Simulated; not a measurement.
In doubt: masses and optical values from hybrid runs of this build are listed as unsure (in some of the runs), which bears on the screening that GW takes from such a start.

SrZrO3 (P4mm), computed twice by G0W0.

It takes space group P4mm (No. 99, tetragonal). Conventional cell: a = 4.177 Å, b = 4.177 Å, c = 4.275 Å, α = 90.00°, β = 90.00°, γ = 90.00°. Nearest to Sr lie 12 O at 2.68 to 3.34 Å. Nearest to Zr lie 6 O at 2.03 to 2.25 Å. O has 2 Zr at 2.03 to 2.25 Å and 4 Sr at 2.97 Å nearest. Nearest to O lie 2 Zr at 2.10 Å and 4 Sr at 2.68 to 3.34 Å. Farther neighbours and most contacts between anions are not listed.

```
Sr Zr O
1.0
     4.17686    0.00000    0.00000
     0.00000    4.17686    0.00000
     0.00000    0.00000    4.27499
Sr Zr O
1 1 3
Direct
  0.50000 0.50000 0.55898
  0.00000 0.00000 0.00460
  0.00000 0.00000 0.47900
  0.50000 0.00000 0.95071
  0.00000 0.50000 0.95071
```

The cell and positions are those that the Materials Project relaxed with its own functionals (PBE, PBE+U or r2SCAN), kept fixed.

The first (start HSE06, 4×4×4 mesh, 274 empty bands, screening to 138 eV, PAW set soft_1 files; 1 × NVIDIA H100 80GB HBM3 (shared by 6 runs) with 3 threads of AMD EPYC 7R13 (Zen 3), shared host) gave, on its mesh: starting gap 4.84 eV, G0W0 gap 5.50 eV, RPA ε∞ (mean) 3.44, 58 s.

The second gave: starting gap 3.21 eV, G0W0 gap 5.00 eV, RPA ε∞ (mean) 4.40, 45 s.

**Question.** What was changed in the input? Choose among start, files, mesh, bands and cutoff, frequency model or another key.

Changed: start from HSE06 to LDA and files from PAW set soft_1 to hard PAW. A jump of this size in the start, with ε∞ moving the other way, marks another functional. Other changes could give like numbers; this is the one that was made.

Limits: not at the basis limit; no spin-orbit coupling; coarse k mesh.

[Paths, hosts, dates, memory and timing lines, banners, echoed tables and standing remarks are left out of the program output.]

[Logs are printed without paths, hosts, clocks, repeated set-up lines and the standing remarks that a program may print on its own settings, such as how far it seeks lower states.]

[Runs of the session that timed out or met a known fault of the program may be left out.]

[Cells called generated may have been cut or substituted from an entry of the Crystallography Open Database or the Materials Project.]

[Hosts, paths, dates, database ids (printed as entryN), source tags and the programs' standing remarks are cut or masked in the printed files.]
